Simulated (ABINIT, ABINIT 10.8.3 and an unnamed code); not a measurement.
**Do two plane-wave codes agree on Te (P3_121)?**

At matched settings, how closely do two programs agree for Te (P3_121)?

Method: PBE and many-body steps on it, plane waves, in ABINIT 10.8.3 and the unnamed code.

### 1. Starting point

The structure is trigonal, space group P3_121 (No. 152). The conventional cell has a = 4.457 Å, b = 4.457 Å, c = 5.929 Å, α = 90.00°, β = 90.00°, γ = 120.00°. Nearest to Te lie 2 Te at 2.84 Å.

The cell and positions come from the Crystallography Open Database and are kept as given unless a step says otherwise. Spin-orbit coupling is left out unless a step names it.

### 2. Empty states on the mesh, 3×3×2 mesh, 759 bands

This step: ABINIT 10.8.3; DFT, PBE, plane waves, norm-conserving pseudopotentials.

The sums over transitions need many empty states on a uniform mesh; this step solves for them.

File run.abi:

```
acell 3*1.0 Angstrom
rprim 
  4.457199999972 0.000000000006 0.000000000000
  -2.228599999992 3.860048429721 0.000000000000
  0.000000000000 0.000000000000 5.929000000000
ntypat 1
znucl 52
natom 3
typat 1 1 1
xred 
  0.263300000000 0.000000000000 0.333333333333
  0.000000000000 0.263300000000 0.666666666667
  0.736700000000 0.736700000000 -0.000000000000
pp_dirpath "pseudos"
pseudos "Te.upf"
ecut 39
ngkpt 3 3 2
nshiftk 1
shiftk 0 0 0
kptopt 1
chksymbreak 0
iscf -2
irdden 1
istwfk *1
nband 759
nbdbuf 68
tolwfr 1e-09
nstep 60
prtvol 0
indata_prefix "in"
outdata_prefix "out"
tmpdata_prefix "tmp"
```

Command:

```bash
$ OMP_NUM_THREADS=2 mpirun -n 6 abinit run.abi > log
```

Numbers of over 12 decimals in the logs are rounded to 6 here.

The log of the run:

```text
.Version 10.8.3 of ABINIT. v10.8.2 released Aug 2026.

 Symmetries : space group P3_1 2 1 (#152); Bravais hP (primitive hexag.)
[... echo of the input left out ...]
== DATASET  1 ==================================================================
-   mpi_nproc: 6, omp_nthreads: 2 (-1 if OMP is not activated)

--- !DatasetInfo
iteration_state: {dtset: 1, }
dimensions: {natom: 3, nkpt: 6, mband: 759, nsppol: 1, nspinor: 1, nspden: 1, mpw: 8029, }
cutoff_energies: {ecut:  39.0, pawecutdg:  -1.0, }
[...]
7.45335    7.45335    7.47519    7.48892    7.48894    7.49859    7.53842    7.53864
   7.53920    7.54832    7.54851    7.56377    7.56406    7.56431    7.57567    7.58086
   7.58281    7.61155    7.62746    7.63603    7.64215    7.65273    7.67674
 prteigrs : prtvol=0 or 1, do not print more k-points.

== END DATASET(S) ==============================================================
================================================================================

 -outvars: echo values of variables after computation  --------
            nband         759
             nkpt           6
          spgroup         152
 [... the other variables as echoed above ...]

 Calculation completed.
```

Numbers from this step:

| Property | Result |
| --- | --- |
| gap | 0.1818 eV |
| k of the valence top | 0.3333, 0.3333, 0.5 |
| k of the conduction bottom | 0.3333, 0.3333, 0.5 |
| least direct gap | 0.1818 eV |
| k points computed | 6 |
| lowest point of the top converged band, above the valence top | 186.2630 eV |

On this mesh the gap is 0.182 eV.

The density comes from a self-consistent run that is not shown.

### 3. Screening, 3×3×2 mesh, 303 bands, screening to 176.9 eV

The RPA dielectric matrix is built and inverted for each q.

This step: RPA screening on PBE, plane waves, norm-conserving pseudopotentials.

Edit run.abi of step 2 so:

```diff
@@ -21,10 +21,11 @@
 chksymbreak 0
-iscf -2
-irdden 1
 istwfk *1
-nband 759
-nbdbuf 68
-tolwfr 1e-09
-nstep 60
-prtvol 0
+occopt 1
+irdwfk 1
+optdriver 3
+nband 303
+ecuteps 6.5
+inclvkb 2
+awtr 1
+symchi 1
 indata_prefix "in"
```

Command:

```bash
$ OMP_NUM_THREADS=1 mpirun -n 16 abinit run.abi > log
```

The log of the run:

```text
.Version 10.8.3 of ABINIT. v10.8.2 released Aug 2026.

 Symmetries : space group P3_1 2 1 (#152); Bravais hP (primitive hexag.)
[... echo of the input left out ...]
== DATASET  1 ==================================================================
-   mpi_nproc: 16, omp_nthreads: 1 (-1 if OMP is not activated)

--- !DatasetInfo
iteration_state: {dtset: 1, }
dimensions: {natom: 3, nkpt: 6, mband: 303, nsppol: 1, nspinor: 1, nspden: 1, mpw: 8029, }
cutoff_energies: {ecut:  39.0, pawecutdg:  -1.0, }
electrons: {nelect:   7.20000000E+01, charge:   0.00000000E+00, occopt:   1.00000000E+00, tsmear:   1.00000000E-02, }

 SCREENING: Calculation of the susceptibility and dielectric matrices

 Based on a program developped by R.W. Godby, V. Olevano, G. Onida, and L. Reining.
 Incorporated in ABINIT by V. Olevano, G.-M. Rignanese, and M. Torrent.
.Using double precision arithmetic ; gwpc =  8

[... cell and pseudopotentials left out ...]
--------------------------------------------------------------------------------

 ==== K-mesh for the wavefunctions ====
 Number of points in the irreducible wedge :     6
[... list of points left out ...]
 Together with  6 symmetry operations and time-reversal symmetry
 yields    18 points in the full Brillouin Zone.

 ==== Q-mesh for the screening function ====
 Number of points in the irreducible wedge :     6
[... list of points left out ...]
 Together with  6 symmetry operations and time-reversal symmetry
 yields    18 points in the full Brillouin Zone.

 setmesh: FFT mesh size selected  =    30x   30x   45
          total number of points  =        40500

 vcoul_init : cutoff-mode = AUXILIARY_FUNCTION
 q-points for optical limit:   1
     1)      0.000010    0.000020    0.000030

- screening: taking advantage of time-reversal symmetry
- Maximum band index for partially occupied states nbvw = 36
- Remaining bands to be divided among processors   nbcw = 267
- Number of bands treated by each node ~16

 Number of electrons calculated from density =   72.0000; Expected =   72.0000
 average of density, n =  0.104592
 r_s =    1.3167
 omega_plasma =   31.1965 [eV]

 calculating chi0 at frequencies [eV] :
  1    0.000000E+00    0.000000E+00
  2    0.000000E+00    3.119646E+01

--------------------------------------------------------------------------------
  q-point number  1        q = ( 0.000000, 0.000000, 0.000000) [r.l.u.]
--------------------------------------------------------------------------------
[... chi0 elements left out ...]
 For q-point:  0.000010 0.000020 0.000030
  dielectric constant =   1.40723E+03
  dielectric constant without local fields =   1.74709E+03

  Average fulfillment of the sum rule on Im[epsilon] for q-point    1 :     71.40  [%]
[... wings left out ...]
  q-point number  2        q = ( 0.333333, 0.000000, 0.000000) [r.l.u.]
--------------------------------------------------------------------------------
[... chi0 elements left out ...]
  Average fulfillment of the sum rule on Im[epsilon] for q-point    2 :     75.10  [%]

 [... 4 further q-points ...]
```

Numbers from this step:

* ε∞ with local fields, on this mesh, along the program's q direction: 1407
* the same without local fields: 1747
* plasma frequency: 31.20 eV
* plane waves in the screening matrix: 529

Local fields lower ε∞ by 19 %. The value itself is an artefact of the mesh, where one narrow direct gap carries too much weight.

### 4. ABINIT, norm-conserving, Godby-Needs plasmon pole

The self-energy is evaluated for the states that the input lists, and the levels follow from it, in one-shot runs by the linearised quasiparticle equation.

This step: G0W0 on PBE, plane waves, norm-conserving pseudopotentials.

Edit run.abi of step 3 so:

```diff
@@ -24,8 +24,17 @@
 irdwfk 1
-optdriver 3
+optdriver 4
 nband 303
+gwcalctyp 0
+ecutsigx 39
+symsigma 1
+nkptgw 2
+kptgw 
+  0.3333333333 0.3333333333 0.5000000000
+  0.0000000000 0.0000000000 0.0000000000
+bdgw 
+  35 39
+  34 38
 ecuteps 6.5
-inclvkb 2
-awtr 1
-symchi 1
+irdscr 1
+ppmodel 1
 indata_prefix "in"
```

The log of the run:

```text
.Version 10.8.3 of ABINIT. v10.8.2 released Aug 2026.

 Symmetries : space group P3_1 2 1 (#152); Bravais hP (primitive hexag.)
[... echo of the input left out ...]
== DATASET  1 ==================================================================
-   mpi_nproc: 16, omp_nthreads: 1 (-1 if OMP is not activated)

--- !DatasetInfo
iteration_state: {dtset: 1, }
dimensions: {natom: 3, nkpt: 6, mband: 303, nsppol: 1, nspinor: 1, nspden: 1, mpw: 8029, }
cutoff_energies: {ecut:  39.0, pawecutdg:  -1.0, }
electrons: {nelect:   7.20000000E+01, charge:   0.00000000E+00, occopt:   1.00000000E+00, tsmear:   1.00000000E-02, }

 SIGMA: Calculation of the GW corrections

 Based on a program developped by R.W. Godby, V. Olevano, G. Onida, and L. Reining.
 Incorporated in ABINIT by V. Olevano, G.-M. Rignanese, and M. Torrent.
.Using double precision arithmetic ; gwpc =  8

[... cell and pseudopotentials left out ...]
--------------------------------------------------------------------------------

 ==== K-mesh for the wavefunctions ====
 Number of points in the irreducible wedge :     6
[... list of points left out ...]
 Together with  6 symmetry operations and time-reversal symmetry
 yields    18 points in the full Brillouin Zone.

 ==== Q-mesh for screening function ====
 Number of points in the irreducible wedge :     6
[... list of points left out ...]
 Together with  6 symmetry operations and time-reversal symmetry
 yields    18 points in the full Brillouin Zone.

 vcoul_init : cutoff-mode = AUXILIARY_FUNCTION
 q-points for optical limit:   1
     1)      0.000010    0.000020    0.000030
 setmesh: FFT mesh size selected  =    45x   45x   72
          total number of points  =       145800

 Number of electrons calculated from density =   72.0000; Expected =   72.0000
 average of density, n =  0.104592
 r_s =    1.3167
 omega_plasma =   31.1965 [eV]

 === KS Band Gaps ===
  >>>> For spin  1
   Minimum direct gap =   0.1818 [eV], located at k-point      :   0.3333  0.3333  0.5000
   Fundamental gap    =   0.1818 [eV], Top of valence bands at :   0.3333  0.3333  0.5000
                                       Bottom of conduction at :   0.3333  0.3333  0.5000
 SIGMA fundamental parameters:
 PLASMON POLE MODEL  1
 number of plane-waves for SigmaX                 8029
 number of plane-waves for SigmaC and W            529
 number of plane-waves for wavefunctions          8029
 number of bands                                   303
 number of independent spin polarizations            1
 number of spinorial components                      1
 number of k-points in IBZ                           6
 number of q-points in IBZ                           6
 number of symmetry operations                       6
 number of k-points in BZ                           18
 number of q-points in BZ                           18
 number of frequencies for dSigma/dE                 9
 frequency step for dSigma/dE [eV]                0.25
 number of omega for Sigma on real axis              0
 max omega for Sigma on real axis  [eV]           0.00
 zcut for avoiding poles [eV]                     0.10

 EPSILON^-1 parameters (SCR file):
 dimension of the eps^-1 matrix on file            529
 dimension of the eps^-1 matrix used               529
 number of plane-waves for wavefunctions          8029
 number of bands                                   303
 number of q-points in IBZ                           6
 number of frequencies                               2
 number of real frequencies                          1
 number of imag frequencies                          1

 matrix elements of self-energy operator (all in [eV])

 Perturbative Calculation

--- !SelfEnergy_ee
iteration_state: {dtset: 1, }
kpoint     : [   0.333,    0.333,    0.500, ]
spin       : 1
KS_gap     :    0.182
QP_gap     :    0.455
Delta_QP_KS:    0.273
data: !SigmaeeData |
     Band     E0 <VxcDFT>   SigX SigC(E0)      Z dSigC/dE  Sig(E)    E-E0       E
       35   6.789 -13.358 -14.464   0.707   0.790  -0.266 -13.673  -0.315   6.473
       36   6.789 -13.358 -14.464   0.707   0.790  -0.266 -13.673  -0.315   6.473
       37   6.970 -12.734  -9.278  -3.510   0.792  -0.262 -12.776  -0.042   6.928
       38   8.255 -12.751  -9.028  -3.769   0.791  -0.264 -12.787  -0.036   8.218
       39   8.255 -12.751  -9.028  -3.769   0.791  -0.264 -12.787  -0.036   8.218

--- !SelfEnergy_ee
iteration_state: {dtset: 1, }
kpoint     : [   0.000,    0.000,    0.000, ]
spin       : 1
KS_gap     :    1.788
QP_gap     :    2.171
Delta_QP_KS:    0.383
data: !SigmaeeData |
     Band     E0 <VxcDFT>   SigX SigC(E0)      Z dSigC/dE  Sig(E)    E-E0       E
       34   5.149 -12.231 -14.293   1.517   0.783  -0.277 -12.658  -0.426   4.723
       35   5.149 -12.231 -14.293   1.517   0.783  -0.277 -12.658  -0.426   4.723
       36   6.054 -12.584 -14.420   1.313   0.786  -0.273 -12.994  -0.411   5.643
       37   7.841 -13.079  -9.444  -3.671   0.788  -0.269 -13.107  -0.028   7.813
       38   7.841 -13.079  -9.444  -3.671   0.788  -0.269 -13.107  -0.028   7.813

== END DATASET(S) ==============================================================
================================================================================

 -outvars: echo values of variables after computation  --------
           etotal      0.0000000000E+00
            nband         303
             nkpt           6
          spgroup         152
 [... the other variables as echoed above ...]

 Calculation completed.
```

This step gave:

```yaml
g0w0_gap_on_the_points_computed: 0.4550 eV
starting_gap_on_the_mesh: 0.1818 eV
k_of_the_valence_top: 0.3333, 0.3333, 0.5
k_of_the_conduction_bottom: 0.3333, 0.3333, 0.5
z_at_the_valence_top: 0.79
z_at_the_conduction_bottom: 0.792
least_direct_g0w0_gap_on_the_computed_points: 0.4550 eV
```

The gap on the mesh goes from 0.18 eV to 0.46 eV, a correction of +0.27 eV.

### 5. The unnamed code, norm-conserving, Godby-Needs plasmon pole

This step: unnamed code; G0W0 on PBE, plane waves, norm-conserving pseudopotentials.

G0W0 replaces the xc potential by the self-energy, built once from these orbitals. Only a window of levels is corrected, while the sums run over the empty bands that the input names.

File input.yaml:

```yaml
crystal:
  lattice:
    - [4.4572, 0.0, 0.0]
    - [-2.2286, 3.8600484297, 0.0]
    - [0.0, 0.0, 5.929]
  atoms:
    - { symbol: Te, position: [0.2633, 0.0, 0.3333333333] }
    - { symbol: Te, position: [0.0, 0.2633, 0.6666666667] }
    - { symbol: Te, position: [0.7367, 0.7367, 0.0] }
kpoints:
  mp_grid: { grid: [3, 3, 2] }
hamiltonian:
  xc: pbe
  pseudopotentials: { kind: nc, accuracy: stringent }
scf:
  occupations: { method: fixed }
gw:
  n_empty_bands: 267
  ecut_chi: 176.87
  qp_bands: [v2, c2]
  qp_kpoints: [[0.3333333333333, 0.3333333333333, 0.5], [0.0, 0.0, 0.0]]
  screening: { model: godby_needs }
  pair_densities: pseudo
  plasmon_pole_fit_frequency: 31.1965
basis:
  ecutwfc: 1061.24
```

Command:

```bash
$ dft run input.yaml --threads 16 --pin off --max-ram 29491MiB --backend cpu --events-out ev --progress --plain --runs-dir out
```

The log of the run:

```text
Warning: basis.ecutwfc = 1061.24 eV is below the records' recommended 1450 eV, and the density's cutoff is lower with it unless basis.ecutrho_ratio is high enough to keep the records' density cutoff: compare with a run at a higher cutoff
Engine: dft, aarch64-unknown-linux-gnu
Pseudopotentials: kind: nc
Pseudopotential: Te, nc, valence charge 24, recommended cutoff 1450 eV (normal), Te.nc.paw (PseudoDojo's, or run here from an input of PseudoDojo's; its table is named by hamiltonian.pseudopotentials.accuracy)
Functional definition: PBE
  parameter kappa = 0.804
  parameter beta = 0.066725
  exchange = pbe_x(kappa = kappa, mu = beta*pi^2/3)
  correlation = pbe_c(beta = beta)
Crystal: 3 atoms, lattice volume = 102.008 Å³
Basis set: ecut = 1061.24 eV, 8029 PW (Γ)
Bands: 44, of which v1, the nominal top of the filled ones, is band 36 counted from 1 (35 counted from 0)
Symmetry: 6 space group operations
Space group: P3121 (ITA 152), of the structure as read, at distance tolerance 4.7e-5 Å
k-points: 6 of 18 (time reversal used)
Non-local potential: Te, projectors of the file, l = 0: 2, l = 1: 2, l = 2: 2, l = 3: 2
Initial density: superposition of atomic densities (chi_scale 0.1, normalization cell)
Initial wavefunctions: pseudopotential atomic-orbital guess
Functional: x = pbe(κ = 0.804, μ = 0.219515), c = pbe(β = 0.066725)
SCF iter   1: F=—  HF=-22897.051209 eV  |F-HF|=—  |Δ(HF+E_count)|=         —  Δρ=2.14e-2  dr2=2.37e-1  ethr=3.10e-3  ⟨swp⟩=6.0  Hψ=838  notcnv=0  defer=33
preconditioner: auto → Resta (q_TF=auto, 2.574 Å⁻¹)  ε∞=3.3  [insulator: Δε(μ)=0.243 eV  Ē_g=10.345 eV  n_scr=22 (ndim 8)  ℏωp=15.6 eV  f_vac=0.072  ε∞_Penn≈3.3]
SCF iter   2: F=—  HF=-22897.045026 eV  |F-HF|=—  |Δ(HF+E_count)|=   6.18e-3  Δρ=1.15e-2  dr2=7.06e-2  ethr=3.29e-4  ⟨swp⟩=2.3  Hψ=518  notcnv=0  defer=34
SCF iter   3: F=—  HF=-22897.044930 eV  |F-HF|=—  |Δ(HF+E_count)|=   9.58e-5  Δρ=1.77e-3  dr2=2.34e-3  ethr=9.81e-5  ⟨swp⟩=2.2  Hψ=449  notcnv=0  defer=34
SCF iter   4: F=—  HF=-22897.045199 eV  |F-HF|=—  |Δ(HF+E_count)|=   2.69e-4  Δρ=4.07e-4  dr2=1.07e-4  ethr=3.25e-6  ⟨swp⟩=3.0  Hψ=485  notcnv=0  defer=34
SCF iter   5: F=—  HF=-22897.045342 eV  |F-HF|=—  |Δ(HF+E_count)|=   1.44e-4  Δρ=9.93e-5  dr2=1.13e-5  ethr=1.48e-7  ⟨swp⟩=2.0  Hψ=439  notcnv=0  defer=34
SCF iter   6: F=—  HF=-22897.045361 eV  |F-HF|=—  |Δ(HF+E_count)|=   1.85e-5  Δρ=2.24e-5  dr2=4.84e-7  ethr=1.57e-8  ⟨swp⟩=2.2  Hψ=409  notcnv=0  defer=34
SCF iter   7: F=-22897.045362 eV  HF=-22897.045362 eV  |F-HF|=2.22e-8  |Δ(HF+E_count)|=   9.52e-7  Δρ=6.39e-6  dr2=2.36e-8  ethr=1.39e-10  ⟨swp⟩=15.0  Hψ=1436  notcnv=0
SCF 1 converged in 7 iterations: F = -22897.045362 eV  dr2 = 2.36e-8
NSCF: frozen V_eff on 6 k-points
G₀W₀ screening: q 1/6
[... further progress lines ...]
NSCF: frozen V_eff on 1 k-points
NSCF: frozen V_eff on 1 k-points
SCF converged after 7 iterations
Free energy (F): -22897.045362 eV
Harris-Foulkes:  -22897.045362 eV  (|F-HF|=2.22e-8)
Internal energy: -22897.045362 eV  (E = F + TS)
E sigma→0 (E₀):  -22897.045362 eV
Fermi energy:    10.228904 eV
--- Per-component energies (eV) ---
  E_band       = -3421.680153
  E_kinetic    = 7720.594539
  E_local      = -23873.686734  (includes V_loc(G=0)·N_el)
  E_nonlocal   = -1161.049508
  E_hartree    = 8138.379509
  E_xc         = -2950.758547
  E_vxc        = -2384.284758  (∫ρ·V_xc dr)
  E_ewald      = -10770.524621
  E_smearing   = -0.000000  (= −TS)
  E_closure    = 0.000000  (closes the sum)
  Σ components = -22897.045362   (vs F -22897.045362, Δ=0.00e0)
--- Band table (eV; the first three rows and the last of 6) ---
  k-point 0: bands = [... 32 lower, 7.4408, 8.5906, 8.5906, 9.4955, 11.2792, 11.2792, 11.9076, 15.2281, ... 4 higher]
  k-point 1: bands = [... 32 lower, 7.5741, 8.9063, 9.1847, 9.1847, 10.7812, 10.8487, 10.8487, 14.2961, ... 4 higher]
  k-point 2: bands = [... 32 lower, 6.6771, 7.8830, 9.2008, 9.4167, 11.1750, 11.3484, 13.0581, 13.6739, ... 4 higher]
  k-point 5: bands = [... 32 lower, 5.2600, 9.1931, 10.2289, 10.2289, 10.4091, 11.6903, 11.6903, 16.1427, ... 4 higher]
--- G₀W₀: ω_p = 31.1965 eV, 18 q-points, 267 empty bands' worth ---
  eigenvalues of the whole cell's RPA ε∞ on this k-mesh (on a slab, of 1 + 4πα/V) = 72.2349, 2191.0326, 2191.0326; static W/v taken at q = 0 is -0.001363
  GN-PPA: 2010040/5347963 pairs with Re ω̃² < 0 across q-mesh
  bands read: the sum over 303 bands ends inside a degenerate multiplet in 2 slots, whose members it reads at an even weight; the widest, k=0: bands 303 to 304 (counted from 1) at 1/2 each
    ik  band        ε_KS         Σx   Σc(E_QP)       V_xc       Z   E_QP_lin       E_QP  E_QP is
     0    35      8.5906   -14.5429     1.8045   -12.2271  0.7803     8.0775     8.0792  root
     0    36      9.4955   -14.6685     1.5926   -12.5777  0.7824     8.9958     8.9973  root
     0    37     11.2792    -9.4546    -3.7502   -13.0788  0.7845    11.1533    11.1532  root
     0    38     11.2792    -9.4546    -3.7502   -13.0788  0.7845    11.1533    11.1532  root
     5    35     10.2289   -14.7167     0.9558   -13.3529  0.7868     9.8202     9.8210  root
     5    36     10.2289   -14.7167     0.9558   -13.3529  0.7868     9.8202     9.8210  root
     5    37     10.4091    -9.2881    -3.5945   -12.7356  0.7889    10.2622    10.2621  root
     5    38     11.6903    -9.0398    -3.8387   -12.7504  0.7874    11.5623    11.5622  root
```

Run time: 23 s. Hardware: 16 threads; peak memory 4.1 GiB.

Numbers from this step:

* G0W0 gap on the points computed: 0.4411 eV
* starting gap on the mesh: 0.1802 eV
* Z at the valence top: 0.7868
* Z at the conduction bottom: 0.7889
* k of the valence top: 0.3333, 0.3333, -0.5
* k of the conduction bottom: 0.3333, 0.3333, -0.5
* gap by the linearised equation: 0.4420 eV

Against G0W0 in ABINIT (3×3×2 mesh, 303 bands, screening to 176.9 eV, Godby-Needs plasmon pole), the gap moves by −0.014 eV.

(Continued in part 2 of 2.)

[Paths, hosts, dates, memory and timing lines, banners, echoed tables and standing remarks are left out of the program output.]

[Logs are printed without paths, hosts, clocks, repeated set-up lines and the standing remarks that a program may print on its own settings, such as how far it seeks lower states.]

[Runs of the session that timed out or met a known fault of the program may be left out.]

[Hosts, paths, dates, database ids (printed as entryN), source tags and the programs' standing remarks are cut or masked in the printed files.]

[G0W0 gaps are taken among the corrected bands and points alone; a level outside them can change the order at an edge.]

[Where the unnamed code stands beside ABINIT at settings called matched, ABINIT's density can come from a denser mesh and the files from another edition; pairs whose starting gaps differed by over 0.03 eV were left out, so agreement reads better than it is.]
